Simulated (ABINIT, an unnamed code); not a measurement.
# Excitons of Al2O3 (Corundum): kernels and approximations, part 3 of 3

Aim: the absorption spectrum of Al2O3 (Corundum) with electron-hole interaction, and what each part of the kernel does.

ABINIT 10.8.3 and the unnamed code; PBE and many-body steps on it, plane waves. Known limits of the many-body steps: not at the basis limit; coarse k mesh; bindings not settled in the k mesh.

So far. Step 12 (Empty states on the mesh, 4×4×4 mesh, 46 bands): On this mesh the gap is 6.395 eV.

## Step 14: Negative scissors

Level of this step: Bethe-Salpeter equation on PBE with a scissors shift, plane waves, norm-conserving pseudopotentials (ABINIT).

Input file run.abi:

```
acell 3*1.0 Angstrom
rprim 
  2.380249999995 1.374237978213 4.331866666707
  -2.380249999995 1.374237978213 4.331866666707
  -0.000000000000 -2.748475956495 4.331866666685
ntypat 2
znucl 13 8
natom 10
typat 1 1 1 1 2 2 2 2 2 2
xred 
  0.352160000000 0.352160000000 0.352160000000
  0.147840000000 0.147840000000 0.147840000000
  0.647840000000 0.647840000000 0.647840000000
  0.852160000000 0.852160000000 0.852160000000
  0.556680000000 0.943320000000 0.250000000000
  0.250000000000 0.556680000000 0.943320000000
  0.943320000000 0.250000000000 0.556680000000
  0.443320000000 0.056680000000 0.750000000000
  0.750000000000 0.443320000000 0.056680000000
  0.056680000000 0.750000000000 0.443320000000
pp_dirpath "pseudos"
pseudos "Al.upf, O.upf"
ecut 36
ngkpt 2 2 2
nshiftk 1
shiftk 0 0 0
kptopt 1
chksymbreak 0
istwfk *1
occopt 1
irdwfk 1
optdriver 99
bs_calctype 1
mbpt_sciss -3.0 eV
bs_loband 16
nband 26
bs_exchange_term 1
bs_coulomb_term 11
bs_coupling 0
bs_algorithm 1
bs_freq_mesh 0 6 0.05 eV
zcut 0.15 eV
ecuteps 3.6
ecutwfn 18
inclvkb 2
irdscr 1
indata_prefix "in"
outdata_prefix "out"
tmpdata_prefix "tmp"
```

Started as:

```bash
> OMP_NUM_THREADS=1 mpirun -n 4 abinit run.abi > log
```

Numbers of over 12 decimals in the logs are rounded to 6 here.

What it wrote:

```text
.Version 10.8.3 of ABINIT. v10.8.2 released Aug 2026.

 Symmetries : space group R-3 c (#167); Bravais hR (rhombohedral)
[... echo of the input left out ...]
== DATASET  1 ==================================================================
-   mpi_nproc: 4, omp_nthreads: 1 (-1 if OMP is not activated)

--- !DatasetInfo
iteration_state: {dtset: 1, }
dimensions: {natom: 10, nkpt: 4, mband: 26, nsppol: 1, nspinor: 1, nspden: 1, mpw: 2110, }
cutoff_energies: {ecut:  18.0, pawecutdg:  -1.0, }
electrons: {nelect:   4.80000000E+01, charge:   0.00000000E+00, occopt:   1.00000000E+00, tsmear:   1.00000000E-02, }

 Exciton: Calculation of dielectric properties by solving the Bethe-Salpeter equation
 in frequency domain and reciprocal space on a transitions basis set.
 Based on a program developed by L. Reining, V. Olevano, F. Sottile,
 S. Albrecht, and G. Onida. Incorporated in ABINIT by M. Giantomassi.

.Using double precision arithmetic ; gwpc =  8

[... cell and pseudopotentials left out ...]
--------------------------------------------------------------------------------

 ==== K-mesh for the wavefunctions ====
 Number of points in the irreducible wedge :     4
[... list of points left out ...]
 Together with 12 symmetry operations and time-reversal symmetry
 yields     8 points in the full Brillouin Zone.

 ==== Q-mesh for the screening function ====
 Number of points in the irreducible wedge :     4
[... list of points left out ...]
 Together with 12 symmetry operations and time-reversal symmetry
 yields     8 points in the full Brillouin Zone.

 vcoul_init : cutoff-mode = AUXILIARY_FUNCTION
 q-points for optical limit:   1
     1)      0.000010    0.000020    0.000030
 setmesh: FFT mesh size selected  =    30x   30x   30
          total number of points  =        27000

[...]
Number of electrons calculated from density =   47.9440; Expected =   48.0000
 average of density, n =  0.083566
 r_s =    1.4189
 omega_plasma =   27.8849 [eV]

. Writing resonant excitonic Hamiltonian on file out_BSR; file size=   0.00 [Gb].
 Direct diagonalization of the resonant excitonic Hamiltonian, Matrix size= 144
. Using LAPACK sequential version.
 Excitonic eigenvalues in eV up to n=   32
   1.99927   2.04280   2.04287   2.49065   2.49100   3.30061   3.30128   3.43421
   3.43430   4.66814   4.66893   4.72810   4.72876   4.90527   4.90599   4.90972
   4.91047   4.98179   5.13337   5.13359   5.27384   5.43549   5.43559   5.48439
   5.48474   5.48829   5.48835   5.49561   5.50973   5.51050   5.58093   5.58335

 First excitonic eigenvalue=    2.00 [eV]
 Last  excitonic eigenvalue=    7.95 [eV]

 GW  direct gap       3.27  0.00 [eV]
 EXC direct gap       2.00  0.00 [eV]
 EXC binding energy   1.27  0.00 [eV]

 Excitonic eigenvalues up to the GW energy gap [eV]
  1 (  2.00  0.00)
  2 (  2.04  0.00)
  3 (  2.04  0.00)
  4 (  2.49  0.00)
  5 (  2.49  0.00)

 Macroscopic dielectric function:
 omega [eV] <KS_RPA_nlf>  <GW_RPA_nlf>  <BSE>
   0.0000   1.7181   0.0000   2.1035   0.0000   2.6821   0.0000
   0.0500   1.7181   0.0001   2.1036   0.0007   2.6826   0.0033
   0.1000   1.7182   0.0003   2.1039   0.0014   2.6842   0.0065
[...]
0.4000   1.7196   0.0012   2.1109   0.0057   2.7173   0.0279
   0.4500   1.7201   0.0013   2.1129   0.0064   2.7271   0.0320

 Writing KS-RPA macroscopic dielectric function without local fields to file: out_RPA_NLF_MDF
 Writing GW-RPA macroscopic dielectric function without local fields to file: out_GW_NLF_MDF
 Writing EXC Macroscopic dielectric function to file: out_EXC_MDF

== END DATASET(S) ==============================================================
================================================================================

 -outvars: echo values of variables after computation  --------
           etotal      0.0000000000E+00
            nband          26
             nkpt           4
          spgroup         167
 [... the other variables as echoed above ...]

 Calculation completed.
```

The run ended normally, though the input holds a fault or crude settings.

The fault put into this input: negative scissors.

## Step 15: The runs together

```csv
run,mesh,transitions,broadening (eV),direct gap (eV),lowest state (eV),binding (eV),mesh cell's term (eV),tallest peak (eV),height
excitons,2×2×2,640,0.15,8.444,7.147,1.297,1.488,11.20,8.47
triplet (no exchange term),2×2×2,160,0.15,8.444,7.148,1.296,1.488,-,-
beyond Tamm-Dancoff,2×2×2,160,0.15,8.444,7.180,1.264,1.488,7.20,5.13
model screening,2×2×2,640,0.15,8.444,-,-,1.436,11.30,8.69
"denser, shifted k mesh (4×4×4)",4×4×4,6144,0.15,8.572,-,-,0.718,11.50,4.26
"denser, shifted k mesh (4×4×4)",4×4×4,6144,0.15,8.572,-,-,0.718,11.50,4.26
```

## Step 16: Summary of results

* excitons: lowest state 7.147 eV (not settled in the k mesh)
* triplet (no exchange term): lowest state 7.148 eV (not settled in the k mesh)
* beyond Tamm-Dancoff: lowest state 7.180 eV (not settled in the k mesh)
* model screening: tallest peak 11.3 eV
* denser, shifted k mesh (4×4×4): tallest peak 11.5 eV
* denser, shifted k mesh (4×4×4): tallest peak 11.5 eV

In words: On the 2×2×2 mesh the lowest exciton lies at 7.147 eV, 1.297 eV below the direct gap; one cell of the mesh carries a screened Coulomb term of 1.49 eV by a cubic estimate, rough for this lattice, so this binding is not shown settled. Triplet (no exchange term), against «excitons (2×2×2)»: the lowest state stays within 0.01 eV (keys changed: bs_loband, nband, bs_exchange_term and bs_freq_mesh). Triplets are dark. Beyond Tamm-Dancoff, against «excitons (2×2×2)»: the lowest state moves by +0.033 eV (keys changed: bs_loband, nband, bs_coupling and bs_freq_mesh). Model screening, against «excitons (2×2×2)»: the tallest peak goes from 11.20 eV to 11.30 eV (keys changed: bs_coulomb_term, bs_algorithm, irdscr, mdf_epsinf, irdden, bs_haydock_niter and bs_haydock_tol). Denser, shifted k mesh (4×4×4), against «model screening (2×2×2)»: the tallest peak goes from 11.30 eV to 11.50 eV (keys changed: ngkpt, shiftk, kptopt, nband, bs_freq_mesh, ecuteps and the band window). Denser, shifted k mesh (4×4×4), against «denser, shifted k mesh (4×4×4)»: the tallest peak stays. For «beyond Tamm-Dancoff» the program prints the energy to 0.01 eV alone, so further digits and smaller shifts mean nothing. A rigid shift treats all transitions alike. In the G0W0 table the openings from the upper filled bands to the empty bands at the same k run from +2.18 to +2.29 eV (median +2.24), where the shift is +2.18 eV, so peaks stand off by such differences. Lines within a few meV of each other can be one level split by numerical noise, or distinct levels. Screening is static and electronic alone, and only transitions inside the band window count. The 2×2×2 mesh is coarse for this cell, which bears on the long-range parts of exchange and screening.

[Paths, hosts, dates, memory and timing lines, banners, echoed tables and standing remarks are left out of the program output.]

[Logs are printed without paths, hosts, clocks, repeated set-up lines and the standing remarks that a program may print on its own settings, such as how far it seeks lower states.]

[Runs of the session that timed out or met a known fault of the program may be left out.]

[Hosts, paths, dates, database ids (printed as entryN), source tags and the programs' standing remarks are cut or masked in the printed files.]

[G0W0 gaps are taken among the corrected bands and points alone; a level outside them can change the order at an edge.]

[Where the unnamed code stands beside ABINIT at settings called matched, ABINIT's density can come from a denser mesh and the files from another edition; pairs whose starting gaps differed by over 0.03 eV were left out, so agreement reads better than it is.]
